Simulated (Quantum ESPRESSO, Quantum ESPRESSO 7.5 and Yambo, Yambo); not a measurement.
# CdS (Greenockite): Bethe-Salpeter spectra with Yambo

Wanted: excitons and ε₂ of CdS (Greenockite), with cost.

Calculated with Quantum ESPRESSO 7.5 and Yambo 5.3.0; PBE and many-body steps on it, plane waves.

Report form: the programs' logs are mostly left out.

### 1. Set-up

Symmetry: P6_3mc, No. 186, hexagonal system. Conventional cell: a = 4.137 Å, b = 4.137 Å, c = 6.714 Å, α = 90.00°, β = 90.00°, γ = 120.00°. Cd has 4 S at 2.52 to 2.53 Å nearest. Nearest to S lie 4 Cd at 2.52 to 2.53 Å. Farther neighbours and most contacts between anions are not listed.

The cell and positions come from the Crystallography Open Database and are kept as given unless a step says otherwise.

### 2. Empty states on the mesh, 3×3×2 mesh, 172 bands

This step: Quantum ESPRESSO 7.5; DFT, PBE, plane waves, norm-conserving pseudopotentials.

The sums over transitions need many empty states on a uniform mesh; this step solves for them.

Input file pw.in:

```
&control
  calculation = 'nscf'
  prefix = 'x'
  outdir = 'o'
  pseudo_dir = 'pseudo'
/
&system
  ibrav = 0
  nat = 4
  ntyp = 2
  ecutwfc = 94.0
  nbnd = 172
  force_symmorphic = .true.
/
&electrons
  conv_thr = 1e-9
  electron_maxstep = 80
  diago_full_acc = .true.
  diago_thr_init = 5e-6
/
ATOMIC_SPECIES
  Cd 112.41 Cd.upf
  S 32.06 S.upf
CELL_PARAMETERS angstrom
  4.1370000000 -0.0000000000 0.0000000000
  -2.0685000000 3.5827470955 0.0000000000
  0.0000000000 0.0000000000 6.7144000000
ATOMIC_POSITIONS crystal
  Cd 0.6666666667 0.3333333333 0.0000000000
  Cd 0.3333333333 0.6666666667 0.5000000000
  S 0.6666666667 0.3333333333 0.3750000000
  S 0.3333333333 0.6666666667 0.8750000000
K_POINTS automatic
  3 3 2 0 0 0
```

Started as:

```
OMP_NUM_THREADS=1 mpirun -n 8 pw.x -nk 4 -in pw.in > pw.out
```

Elapsed: 28 s, on 8 MPI ranks of Arm Neoverse V2, shared host; peak memory 1 GiB.

Numbers from this step:

| Quantity | Value |
| --- | --- |
| gap | 1.219 eV |
| k of the valence top | 0, 0, 0 |
| k of the conduction bottom | 0, 0, 0 |
| least direct gap | 1.219 eV |
| k points computed | 6 |
| lowest point of the top converged band, above the valence top | 67.8380 eV |

On this mesh the gap is 1.219 eV.

The density comes from a self-consistent run that is not shown.

### 3. Conversion and set-up

This step: Yambo 5.3.0; conversion and set-up on PBE, plane waves, norm-conserving pseudopotentials.

The states are converted to the many-body program's format and the q mesh is built.

Started as:

```
(cd o/x.save; p2y > p2y.log; mv SAVE ../..); yambo > setup.log
```

### 4. Screening and self-energy, 3×3×2 mesh, 172 bands, screening to 129.3 eV

Now the one-shot GW correction: screening in the RPA, then the self-energy of the levels asked for.

This step: G0W0 on PBE, plane waves, norm-conserving pseudopotentials.

Input file gw1.in:

```
HF_and_locXC
gw0
dyson
ppa
em1d
rim_cut
RandQpts= 1000000
RandGvec= 1 RL
EXXRLvcs= 94 Ry
VXCRLvcs= 376 Ry
Chimod= "HARTREE"
% BndsRnXp
 1 | 172 |
%
NGsBlkXp= 9.5 Ry
% LongDrXp
 1 | 1 | 1 |
%
% GbndRnge
 1 | 172 |
%
DysSolver= "n"
ExtendOut
PPAPntXp= 27.21138 eV
% QPkrange
 1 | 1 | 25 | 28 |
%
```

Started as:

```
OMP_NUM_THREADS=1 mpirun -n 8 yambo -F gw1.in -J gw1 -C gw1 > gw1.log
```

This step gave:

```
G0W0 gap on the points computed              : 2.119 eV
starting gap on the mesh                     : 1.219 eV
k of the valence top                         : 0, 0, 0
k of the conduction bottom                   : 0, 0, 0
least direct G0W0 gap on the computed points : 2.119 eV
```

The gap on the mesh goes from 1.22 eV to 2.12 eV, a correction of +0.90 eV.

The gap opens by 0.900 eV; the next steps shift the empty bands rigidly by 0.900 eV. The exciton steps add spin-orbit coupling, which this shift does not hold.

### 5. Empty states on the mesh, 3×3×2 mesh, 98 bands

This step: Quantum ESPRESSO 7.5; DFT, PBE with spin-orbit coupling, plane waves, norm-conserving pseudopotentials.

Changes to pw.in since step 2:

```diff
@@ -11,4 +11,6 @@
   ecutwfc = 94.0
-  nbnd = 172
+  nbnd = 98
   force_symmorphic = .true.
+  noncolin = .true.
+  lspinorb = .true.
 /
```

Started as:

```
OMP_NUM_THREADS=1 mpirun -n 8 pw.x -nk 4 -in pw.in > pw.out
```

The job ended after 27 s (8 MPI ranks; peak memory 1.2 GiB).

Numbers from this step:

| Property | Result |
| --- | --- |
| gap | 1.203 eV |
| k of the valence top | 0, 0, 0 |
| k of the conduction bottom | 0, 0, 0 |
| least direct gap | 1.203 eV |
| k points computed | 6 |
| lowest point of the top converged band, above the valence top | 17.78 eV |

On this mesh the gap is 1.203 eV.

The density comes from a self-consistent run that is not shown, made with spin-orbit coupling and fully relativistic files.

### 6. Conversion and set-up

This step: Yambo 5.3.0; conversion and set-up on PBE with spin-orbit coupling, plane waves, norm-conserving pseudopotentials.

Started as:

```
(cd o/x.save; p2y > p2y.log; mv SAVE ../..); yambo > setup.log
```

### 7. Excitons

Light makes an electron and a hole together. The Bethe-Salpeter equation adds their screened attraction and their exchange, in a window of bands around the gap.

This step: Bethe-Salpeter equation on PBE with a scissors shift with spin-orbit coupling, plane waves, norm-conserving pseudopotentials.

Input file bse3.in:

```
optics
bss
bse
em1s
dipoles
rim_cut
RandQpts= 1000000
RandGvec= 1 RL
Chimod= "HARTREE"
BSKmod= "SEX"
BSEmod= "resonant"
BSSmod= "d"
BSENGexx= 20 Ry
BSENGBlk= 4 Ry
% BSEQptR
 1 | 1 |
%
% BSEBands
 41 | 56 |
%
% BEnRange
 0 | 4 | eV
%
% BDmRange
 0.1 | 0.1 | eV
%
BEnSteps= 81
% BLongDir
 1 | 0 | 0 |
%
% BndsRnXs
 17 | 98 |
%
NGsBlkXs= 4 Ry
% LongDrXs
 1 | 1 | 1 |
%
% KfnQP_E
 0.9 | 1.0 | 1.0 |
%
WRbsWF
FFTGvecs= 42 Ry
```

Started as:

```
OMP_NUM_THREADS=2 mpirun -n 4 yambo -F bse3.in -J bse3 -C bse3 > bse3.log
```

This step gave:

```yaml
transitions_in_the_window: 864
direct_gap_of_the_transition_levels: 2.103 eV
lowest_state: 1.828 eV
first_strong_exciton_over_a_fiftieth_of_the_strongest_listed: 1.835 eV
binding_of_the_lowest_state_below_the_direct_gap: 0.2752 eV
coulomb_term_of_one_mesh_cell: 0.2825 eV
```

The binding is 0.97 times the screened Coulomb term of one mesh cell (0.28 eV), so it is not shown settled.

The lowest state lies at 1.828 eV, 0.275 eV under the direct gap.

Lines within 3 meV are set at the lowest of them, and the highest group, which the list may cut short, is left out. Lines of the exciton spectrum (strongest = 100):

```tsv
position (eV)	lines merged	strength, relative
1.828	2	0.0
1.835	2	9.4
1.846	1	0.0
1.850	1	0.0
1.869	2	100
1.902	1	0.0
1.909	2	45
1.934	1	0.0
2.579	2	0.0
2.592	2	0.0
2.619	2	0.0
2.653	2	0.0
3.373	2	0.0
```

The ε₂ has structure finer than the step of the table below, so its rows give means over 0.2 eV, whole bins alone (the curve runs from 0 to 4 eV). Peaks (eV: height): BSE 1.90: 43.7, 3.80: 22.5; no electron-hole interaction 2.10: 37.0.

Field along x; broadening 0.1 eV; transition window only. Limits: finite bands, cutoff and mesh; coarse k mesh; exciton not shown settled in the k mesh. Table of ε₂ by photon energy; means over each step:

```tsv
photon energy (eV)	BSE	no electron-hole interaction
0.2	0.206	0.139
0.4	0.259	0.168
0.6	0.336	0.208
0.8	0.459	0.268
1.0	0.672	0.360
1.2	1.10	0.517
1.4	2.15	0.819
1.6	6.20	1.53
1.8	29.5	3.99
2.0	22.4	19.2
2.2	4.78	23.6
2.4	1.94	5.00
2.6	1.16	1.82
2.8	0.888	1.01
3.0	0.854	0.723
3.2	1.05	0.628
3.4	1.77	0.661
3.6	5.21	0.865
3.8	18.5	1.55
```

### 8. Empty states on the mesh, 6×6×4 mesh, 98 bands

This step: Quantum ESPRESSO 7.5; DFT, PBE with spin-orbit coupling, plane waves, norm-conserving pseudopotentials.

Changes to pw.in since step 5:

```diff
@@ -35,2 +35,2 @@
 K_POINTS automatic
-  3 3 2 0 0 0
+  6 6 4 0 0 0
```

Started as:

```
OMP_NUM_THREADS=1 mpirun -n 8 pw.x -nk 4 -in pw.in > pw.out
```

Wall time 77 s (8 MPI ranks); peak memory 1.2 GiB; 9.7 min of CPU time.

Numbers from this step:

| Property | Result |
| --- | --- |
| gap | 1.203 eV |
| k of the valence top | 0, 0, 0 |
| k of the conduction bottom | 0, 0, 0 |
| least direct gap | 1.203 eV |
| k points computed | 24 |
| lowest point of the top converged band, above the valence top | 17.78 eV |

On this mesh the gap is 1.203 eV.

### 9. Conversion and set-up

This step: Yambo 5.3.0; conversion and set-up on PBE with spin-orbit coupling, plane waves, norm-conserving pseudopotentials.

Started as:

```
(cd o/x.save; p2y > p2y.log; mv SAVE ../..); yambo > setup.log
```

### 10. k mesh (6×6×4)

This step: Bethe-Salpeter equation on PBE with a scissors shift with spin-orbit coupling, plane waves, norm-conserving pseudopotentials.

bse5.in, as its differences from bse3.in of step 7:

```diff
@@ -18,3 +18,3 @@
 % BSEBands
- 41 | 56 |
+ 45 | 55 |
 %
```

Started as:

```
OMP_NUM_THREADS=2 mpirun -n 4 yambo -F bse5.in -J bse5 -C bse5 > bse5.log
```

This step gave:

- transitions in the window: 3456
- direct gap of the transition levels: 2.103 eV
- lowest state: 1.857 eV
- first strong exciton (over a fiftieth of the strongest listed): 1.859 eV
- binding of the lowest state below the direct gap: 0.2466 eV
- Coulomb term of one mesh cell: 0.2745 eV

The binding is 0.90 times the screened Coulomb term of one mesh cell (0.27 eV), so it is not shown settled.

The lowest state lies at 1.857 eV, 0.247 eV under the direct gap.

The window of bands is narrower than in the first exciton run, so this row is not like for like with it.

The program warns that the window of bands cuts a degenerate level, which breaks the symmetry of states and spectrum.

### 11. Spectrum in a wider window

Input file bse6.in:

```
optics
bss
bse
em1s
dipoles
rim_cut
RandQpts= 1000000
RandGvec= 1 RL
Chimod= "HARTREE"
BSKmod= "SEX"
BSEmod= "resonant"
BSSmod= "h"
BSENGexx= 20 Ry
BSENGBlk= 4 Ry
% BSEQptR
 1 | 1 |
%
% BSEBands
 41 | 60 |
%
% BEnRange
 0 | 7 | eV
%
% BDmRange
 0.1 | 0.1 | eV
%
BEnSteps= 141
% BLongDir
 1 | 0 | 0 |
%
% BndsRnXs
 17 | 98 |
%
NGsBlkXs= 4 Ry
% LongDrXs
 1 | 1 | 1 |
%
% KfnQP_E
 0.9 | 1.0 | 1.0 |
%
BSHayTrs= -0.02
FFTGvecs= 42 Ry
```

Started as:

```
OMP_NUM_THREADS=2 mpirun -n 4 yambo -F bse6.in -J bse6,bse5_W -C bse6 > bse6.log
```

Numbers from this step:

| Property | Result |
| --- | --- |
| transitions in the window | 13824 |
| direct gap of the transition levels | 2.103 eV |

### 12. The runs together

```tsv
run	mesh	transitions	broadening (eV)	direct gap (eV)	lowest state (eV)	binding (eV)	mesh cell's term (eV)	tallest peak (eV)	height
excitons	3×3×2	864	0.1	2.103	1.828	0.275	0.282	1.90	43.7
k mesh (6×6×4)	6×6×4	3456	0.1	2.103	1.857	0.247	0.275	3.75	6.50
spectrum in a wider window	6×6×4	13824	0.1	2.103	-	-	-	4.55	12.2
```

### 13. Summary of results

```json
{
  "excitons": "lowest state 1.828 eV (not settled in the k mesh)",
  "k mesh (6×6×4)": "lowest state 1.857 eV (not settled in the k mesh)",
  "spectrum in a wider window": "tallest peak 4.5 eV"
}
```

What this shows: On the 3×3×2 mesh the lowest exciton lies at 1.828 eV, 0.275 eV below the direct gap; one cell of the mesh carries a screened Coulomb term of 0.28 eV by a cubic estimate, rough for this lattice, so this binding is not shown settled. That state is dark or weak; the first strong one lies at 1.835 eV. Bindings below are those of the lowest state. k mesh (6×6×4), against «excitons (3×3×2)»: the lowest state moves by +0.029 eV (keys changed: BSEBands, the mesh and the band window). Spectrum in a wider window, against «k mesh (6×6×4)»: the tallest peak goes from 3.75 eV to 4.55 eV (keys changed: BSEBands, BSSmod, BSHayTrs, BEnRange, BEnSteps and the band window). Lines within a few meV of each other can be one level split by numerical noise, or distinct levels. Screening is static and electronic alone, and only transitions inside the band window count. The 3×3×2 mesh is coarse for this cell, which bears on the long-range parts of exchange and screening.

[Paths, hosts, dates, memory and timing lines, banners, echoed tables and standing remarks are left out of the program output.]

[Logs are printed without paths, hosts, clocks, repeated set-up lines and the standing remarks that a program may print on its own settings, such as how far it seeks lower states.]

[Runs of the session that timed out or met a known fault of the program may be left out.]

[Hosts, paths, dates, database ids (printed as entryN), source tags and the programs' standing remarks are cut or masked in the printed files.]
